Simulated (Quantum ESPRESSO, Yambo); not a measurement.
# Quasiparticle gap of NaCuO2 (C2/m) in Yambo, part 2 of 3

Wanted: ground state, empty states, screening and self-energy for NaCuO2 (C2/m).

Quantum ESPRESSO 7.5 and Yambo 5.3.0; PBEsol and many-body steps on it, plane waves. Known limits of the many-body steps: not at the basis limit; d shell near the gap, gap tends to lie low; coarse k mesh.

So far. Step 2 (Ground state): The gap is indirect, with the least direct gap 0.43 eV higher. Step 3 (Bands along the symmetry lines): The gap is 0.367 eV, −0.029 eV from the run before at this level.

In doubt: a PseudoDojo file used here is known to give poor structures and forces, which bears on pressures, cells, forces and phonons.

## Step 4: Empty states on the mesh, 4×4×2 mesh, 211 bands

Level of this step: DFT, PBEsol, plane waves, norm-conserving pseudopotentials (Quantum ESPRESSO).

The sums over transitions need many empty states on a uniform mesh; this step solves for them.

Input file pw.in:

```
&control
  calculation = 'nscf'
  prefix = 'x'
  outdir = 'o'
  pseudo_dir = 'pseudo'
/
&system
  ibrav = 0
  nat = 4
  ntyp = 3
  ecutwfc = 84.0
  nbnd = 211
  force_symmorphic = .true.
/
&electrons
  conv_thr = 1e-9
  electron_maxstep = 80
  diago_full_acc = .true.
  diago_thr_init = 5e-6
/
ATOMIC_SPECIES
  Na 22.99 Na.upf
  Cu 63.546 Cu.upf
  O 15.999 O.upf
CELL_PARAMETERS angstrom
  3.1770268408 -1.3740000000 0.0000000000
  3.1770268408 1.3740000000 0.0000000000
  -3.1215883552 -0.0000000000 5.2458234995
ATOMIC_POSITIONS crystal
  Na 0.5000000000 0.5000000000 0.5000000000
  Cu 0.0000000000 0.0000000000 0.0000000000
  O 0.6580734477 0.6580734477 0.2235861905
  O 0.3419265523 0.3419265523 0.7764138095
K_POINTS automatic
  4 4 2 0 0 0
```

The run is started by

```bash
$ OMP_NUM_THREADS=1 mpirun -n 4 pw.x -nk 4 -in pw.in > pw.out
```

What it wrote:

```text
[banner, memory and clock lines left out]
Program PWSCF v.7.5 starts

     Atomic positions and unit cell read from directory:
     o/x.save/

     Message from routine setup:
     using ibrav=0 with symmetry is DISCOURAGED, use correct ibrav instead

     G-vector sticks info

     bravais-lattice index     =            0
     lattice parameter (alat)  =       6.5411  a.u.
     unit-cell volume          =     309.0636 (a.u.)^3
     number of atoms/cell      =            4
     number of atomic types    =            3
     number of electrons       =        40.00
     number of Kohn-Sham states=          211
     kinetic-energy cutoff     =      84.0000  Ry
     charge density cutoff     =     336.0000  Ry
     Exchange-correlation= PBESOL
                           (   1   4  10   8   0   0   0)

     celldm(1)=   6.541121  celldm(2)=   0.000000  celldm(3)=   0.000000
     celldm(4)=   0.000000  celldm(5)=   0.000000  celldm(6)=   0.000000

     crystal axes: (cart. coord. in units of alat)
               a(1) = (   0.917841  -0.396948   0.000000 )
               a(2) = (   0.917841   0.396948   0.000000 )
               a(3) = (  -0.901825  -0.000000   1.515515 )

     reciprocal axes: (cart. coord. in units 2 pi/alat)
               b(1) = (  0.544757 -1.259611  0.324164 )
               b(2) = (  0.544757  1.259611  0.324164 )
               b(3) = ( -0.000000  0.000000  0.659842 )
     Pseudo is Norm-conserving, Zval =  9.0
     Generated using ONCVPSP code by D. R. Hamann
     Using radial grid of 2016 points,  4 beta functions with:
     Pseudo is Norm-conserving + core correction, Zval = 19.0
     Generated using ONCVPSP code by D. R. Hamann
     Using radial grid of 1492 points,  6 beta functions with:
     Pseudo is Norm-conserving + core correction, Zval =  6.0
     Generated using ONCVPSP code by D. R. Hamann
     Using radial grid of  936 points,  5 beta functions with:
     Na                9.00    22.99000     Na( 1.00)
     Cu               19.00    63.54600     Cu( 1.00)
     O                 6.00    15.99900     O ( 1.00)

      4 Sym. Ops., with inversion, found

   Cartesian axes

     site n.     atom                  positions (alat units)
         1        Na     tau(   1) = (   0.4669287   0.0000000   0.7577577  )
         2        Cu     tau(   2) = (   0.0000000   0.0000000   0.0000000  )
         3        O      tau(   3) = (   1.0063782  -0.0000000   0.3388483  )
         4        O      tau(   4) = (  -0.0725209  -0.0000000   1.1766670  )

     number of k points=    14
                       cart. coord. in units 2pi/alat
        k(    1) = (   0.0000000   0.0000000   0.0000000), wk =   0.0625000
        k(    2) = (   0.0000000   0.0000000  -0.3299208), wk =   0.0625000
        k(    3) = (   0.1361891   0.3149029   0.0810409), wk =   0.2500000
[...]
k(   13) = (  -0.5447566   0.0000000  -0.3241637), wk =   0.0625000
        k(   14) = (  -0.5447566   0.0000000  -0.6540845), wk =   0.0625000

     Dense  grid:    32101 G-vectors     FFT dimensions: (  40,  40,  72)

     The potential is recalculated from file :
     o/x.save/charge-density

     Starting wfcs are   23 randomized atomic wfcs +  188 random wfcs

     Band Structure Calculation

     End of band structure calculation

          k = 0.0000 0.0000 0.0000 (  4053 PWs)   bands (ev):

  -105.6818 -63.5920 -63.5619 -62.5042 -42.5460 -14.7000 -14.5952 -14.5719
   -11.3502  -9.8412   0.7358   1.4041   3.4140   4.3666   4.7180   5.1338
     5.1394   5.3137   5.7747   6.9237   8.7577  10.8508  14.8304  16.6189
[...]
[... 15 further rows ...]
[...]
145.2228 145.2815 145.6439

          k = 0.0000 0.0000-0.3299 (  4042 PWs)   bands (ev):

[...]
[... 15 further rows ...]
[...]
147.0068 147.1658 148.0047

          k = 0.1362 0.3149 0.0810 (  4025 PWs)   bands (ev):

[...]
65.9818  66.8537  67.9902  68.6829  68.8859  69.1200  69.7767  70.8515
     [... 15 further rows ...]
   143.5687 144.2598 144.8947 145.5103 146.0879 146.4823 147.0651 147.5978
   147.7767 148.2221 148.5813

          k = 0.1362 0.3149-0.2489 (  4029 PWs)   bands (ev):

     [... further k-points ...]

     highest occupied, lowest unoccupied level (ev):     6.9937    7.5630

     XML data file, pseudopotentials, collected wavefunctions
```

Elapsed: 35 s, on 4 MPI ranks of Arm Neoverse V1, shared host; peak memory 0.51 GiB.

Numbers from this step:

```
gap                                                           : 0.5693 eV
k of the valence top                                          : 0, 0, -0.5
k of the conduction bottom                                    : 0, 0.25, -0.5
least direct gap                                              : 1.084 eV
k points computed                                             : 14
lowest point of the top converged band, above the valence top : 138.6502 eV
```

On this mesh the gap is 0.569 eV. The earlier step found 0.396 eV, so this mesh misses an edge.

## Step 5: Conversion and set-up

This step: Yambo 5.3.0; conversion and set-up on PBEsol, plane waves, norm-conserving pseudopotentials.

The states are converted to the many-body program's format and the q mesh is built.

The run is started by

```bash
$ (cd o/x.save; p2y > p2y.log; mv SAVE ../..); yambo > setup.log
```

What it wrote:

```text
 Yambo, version 5.3.0

 [02] CORE Variables Setup
 =========================

  [02.01] Unit cells
  ==================

  Cell kind             :  Unknown
  Atoms in the cell     :  Na  Cu  O
  number of Na atoms    :  1
  number of Cu atoms    :  1
  number of O  atoms    :  2

  List of atomic masses
  Mass of Na    :  22.99000
  Mass of Cu    :  63.54600
  Mass of O     :  15.99900

  List of atomic coordinates    : [cc]
  Na1       :  3.054237  0.000000  4.956585  order 1
  Cu1       :  0.000000  0.000000  0.000000  order 2
  O1       :   6.5828     -0.14587E-15   2.2164      order 3
  O2       : -0.47437     -0.35683E-16   7.6967      order 4

  Alat factors          :  6.003711  6.003711  9.913170 [a.u.]
  Direct lattice volume :  309.0636 [a.u.]
  Direct lattice vectors:  A[ 1 ]  A[ 2 ]  A[ 3 ]
   A[ 1 ]:  1.000000 -0.432480  0.000000  [iru]
   6.003711 -2.596484  0.000000  [cc]
   A[ 2 ]:  1.000000  0.432480  0.000000  [iru]
   6.003711  2.596484  0.000000  [cc]
   A[ 3 ]: -0.982550 -0.000000  1.000000  [iru]
  -5.898947 -0.000000  9.913170  [cc]

  Recip. lattice volume :  0.802586 [a.u.]
  Recip. lattice vectors:  B[ 1 ]  B[ 2 ]  B[ 3 ]
   B[ 1 ]:  0.500000 -1.156123  0.491275  [iku]
   0.523275 -1.209941  0.311381  [cc]
   B[ 2 ]:  0.500000  1.156123  0.491275  [iku]
   0.523275  1.209941  0.311381  [cc]
   B[ 3 ]:  0.000000  0.000000  1.000000  [iku]
  -0.000000  0.000000  0.633822  [cc]

  [02.02] Symmetries
  ==================

  Inversion symmetry    : yes
  Spatial inversion     : yes
  Inversion index       :  3
  K-space Time-reversal : no
  Magnetic symmetries   : no
  Group table correct   : yes
  Symmetries units      :  [cc]

   [S 1]:   1.0000     -0.86201E-17   0.0000     -0.42611E-16   1.0000       0.0000     -0.10362E-16 -0.28247E-17   1.0000
   [S 2]:  -1.0000     -0.86201E-17   0.0000      0.42611E-16   1.0000       0.0000      0.10362E-16 -0.28247E-17  -1.0000
   [S 3]:  -1.0000      0.86201E-17   0.0000      0.42611E-16  -1.0000       0.0000      0.10362E-16  0.28247E-17  -1.0000
   [S 4]:   1.0000      0.86201E-17   0.0000     -0.42611E-16  -1.0000       0.0000     -0.10362E-16  0.28247E-17   1.0000

  [02.03] Reciprocal space
  ========================

  nG shells         :   8373
  nG charge         :   32101
  nG WFs            :   5392
  nC WFs            :   4053
  G-vecs. in first 80 shells:  [ Number ]
    1   3   5   7   9  11  15  19  23
    27   29   31   33   37   41   45   49   51
    53   55   57   61   63   67   69   71   73
[...]
227  231  235  239  241  245  249  253
  ...
  Shell energy in first 80 shells:  [ mHa ]
[...]
5109.09      5118.70      5151.15      5262.37      5304.43      5305.54      5333.58      5348.54      5366.67
    5454.29      5460.70      5534.27      5604.38      5690.65      5774.78      5894.12      5950.20      5984.49
[...]
K [12]         [rlu]:  0.250000 -0.250000 -0.500000
[...]
K [13]         [rlu]: -0.50000     -0.50000      0.87085E-16
         WF components:   4012
  K [14]         [rlu]: -0.500000 -0.500000 -0.500000
         WF components:   3990

  [02.05] Energies & Occupations
  ==============================

  [X] === General ===
  [X] Electronic Temperature                        :  0.000000  0.000000 [eV K]
  [X] Bosonic    Temperature                        :  0.000000  0.000000 [eV K]
  [X] Finite Temperature mode                       : no
  [X] El. density                                   :  0.87339E+24 [cm-3]
  [X] Fermi Level                                   :  6.993651 [eV]

  [X] === Gaps and Widths ===
  [X] Conduction Band Min                           :  0.569307 [eV]
  [X] Valence Band Max                              :  0.000000 [eV]
  [X] Filled Bands                                  :  20
  [X] Empty Bands                                   :   21  211
  [X] Direct Gap                                    :  1.083815 [eV]
  [X] Direct Gap localized at k                     :   4
  [X] Indirect Gap                                  :  0.569307 [eV]
  [X] Indirect Gap between kpts                     :   2   4
  [X] Last valence band width                       :  0.672014 [eV]
  [X] 1st conduction band width                     :  1.282529 [eV]

  E @ K [ 1]:  [eV]
  -112.6754  -70.5857  -70.5556  -69.4979  -49.5397  -21.6937  -21.5889  -21.5656
[...]
occ @ K [ 1]
[...]
E @ K [ 2]:  [eV]
[...]
occ @ K [ 2]
[...]
E @ K [ 3]:  [eV]
[...]
occ @ K [ 3]
[...]
E @ K [ 8]:  [eV]
[...]
occ @ K [ 8]
[...]
E @ K [ 9]:  [eV]
[...]
occ @ K [ 9]
[...]
E @ K [10]:  [eV]
[...]
occ @ K [10]
[...]
E @ K [11]:  [eV]
[...]
occ @ K [11]
[...]
E @ K [12]:  [eV]
[...]
occ @ K [12]
[...]
E @ K [13]:  [eV]
[...]
occ @ K [13]
[...]
E @ K [14]:  [eV]
[...]
occ @ K [14]
[...]
0.000000  0.000000  0.000000  0.000000  0.000000  0.000000  0.000000  0.000000
   0.000000  0.000000  0.000000  0.000000  0.000000  0.000000  0.000000  0.000000

 [03] Transferred momenta grid and indexing
 ==========================================

 IBZ Q-points                                      :  14
 BZ  Q-points                                      :   32

 K/Q-points units:
 rlu = crystal or reduced units; cc = cartesian coordinates; iku = interal k-units

 Q [ 1]         [rlu]:  0.000000  0.000000  0.000000
 Q [ 2]         [rlu]:  0.27678E-17  0.35076E-17 -0.50000
 Q [ 3]         [rlu]: -0.10932E-18  0.25000     -0.37807E-16
[...]
Q [ 8]         [rlu]:  0.250000  0.250000 -0.500000
 Q [ 9]         [rlu]:  0.25000      0.50000      0.25970E-16
 Q [10]         [rlu]:  0.250000  0.500000 -0.500000
 Q [11]         [rlu]:  0.25000     -0.25000     -0.23394E-16
 Q [12]         [rlu]:  0.250000 -0.250000 -0.500000
 Q [13]         [rlu]: -0.50000     -0.50000     -0.47378E-16
 Q [14]         [rlu]:  0.500000  0.500000 -0.500000

  [03.01] X indexes
  =================

   [03.01.01] Sigma indexes
   ========================

 [06] Game Over & Game summary
```

(Part 2 of 3 ends here.)

[Paths, hosts, dates, memory and timing lines, banners, echoed tables and standing remarks are left out of the program output.]

[Logs are printed without paths, hosts, clocks, repeated set-up lines and the standing remarks that a program may print on its own settings, such as how far it seeks lower states.]

[Runs of the session that timed out or met a known fault of the program may be left out.]

[Hosts, paths, dates, database ids (printed as entryN), source tags and the programs' standing remarks are cut or masked in the printed files.]
